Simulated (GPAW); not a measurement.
**MgO (Fm-3m): refractive index against wavelength**

The refractive index of MgO (Fm-3m) below the direct gap (4.74 eV on the mesh) is read from one computed spectrum, n = √(Re ε).

It takes space group Fm-3m (No. 225, cubic). The conventional cell has a = 4.217 Å, b = 4.217 Å, c = 4.217 Å, α = 90.00°, β = 90.00°, γ = 90.00°. Mg on site a is surrounded by 6 O at 2.11 Å. Around O on site b lie 6 Mg at 2.11 Å.

Method: GPAW 26.7.0, PBE, RPA, k-mesh 14×14×14, local fields up to 50 eV, Lorentzian half width 0.15 eV.

Launch of the response step: `OMP_NUM_THREADS=1 python df.py`. The run took 18 s, its band step included, on 1 thread of Intel(R) Xeon(R) Platinum 8375C CPU @ 2.90GHz (Ice Lake), on a shared host.

```
wavelength (nm)  photon energy E (eV)       n
            850                 1.459  1.7557
            700                 1.771  1.7621
            633                 1.959  1.7666
            532                 2.331  1.7774
            450                 2.755  1.7931
            405                 3.061  1.8071
            365                 3.397       ?
```

In the single-oscillator model n² − 1 = E₀E_d/(E₀² − E²), so 1/(n² − 1) = E₀/E_d − E²/(E₀E_d) is linear in E².

Working, on the rows shown:

| x = E² (eV²) | y = 1/(n² − 1) |
| --- | --- |
| 2.12762 | 0.480196 |
| 3.13716 | 0.47506 |
| 3.83641 | 0.471503 |
| 5.43137 | 0.463145 |
| 7.59115 | 0.451425 |
| 9.37179 | 0.441382 |

Means: x̄ = 5.2493, ȳ = 0.46379. Σ(x − x̄)(y − ȳ) = -0.2074, Σ(x − x̄)² = 38.71. Slope = -0.2074 / 38.71 = -0.005356; intercept = ȳ − slope · x̄ = 0.4919. Turned back into n, the line misses the rows shown by at most 0.00046.

Question: What does the fit predict for the withheld row, and how well does it do?

Answer: At x = 11.538 the line gives y = 0.4301, that is 1.8235. The run gave 1.8259, so the extrapolation is off by 0.0024, 3 % of the range in the table.

Refitted with all rows, the slope is -0.005478 and the intercept 0.49241. These give E₀ = √(intercept/−slope) = 9.48 eV and E_d = E₀/intercept = 19.3 eV; E₀ is 2.0 times the direct gap. The electronic limit at long wavelengths, without lattice vibrations, is n = √(1 + 1/intercept) = 1.741. The cell comes from an older database entry, whose edges can be off by a per cent or so. Excitons are left out; PBE gaps are as a rule too small. The values come from a sum over the points of one k-mesh and carry its error, which grows as the direct gap shrinks. This version of GPAW has incomplete matrix elements in the optical limit, which can lower ε − 1 by up to a tenth where first-row anions or d states rule. The local-field cutoff holds few shells of reciprocal vectors for this small cell, so ε∞ can read a few per cent high.

[Logs are printed without paths, hosts, clocks, repeated set-up lines and the standing remarks that a program may print on its own settings, such as how far it seeks lower states.]
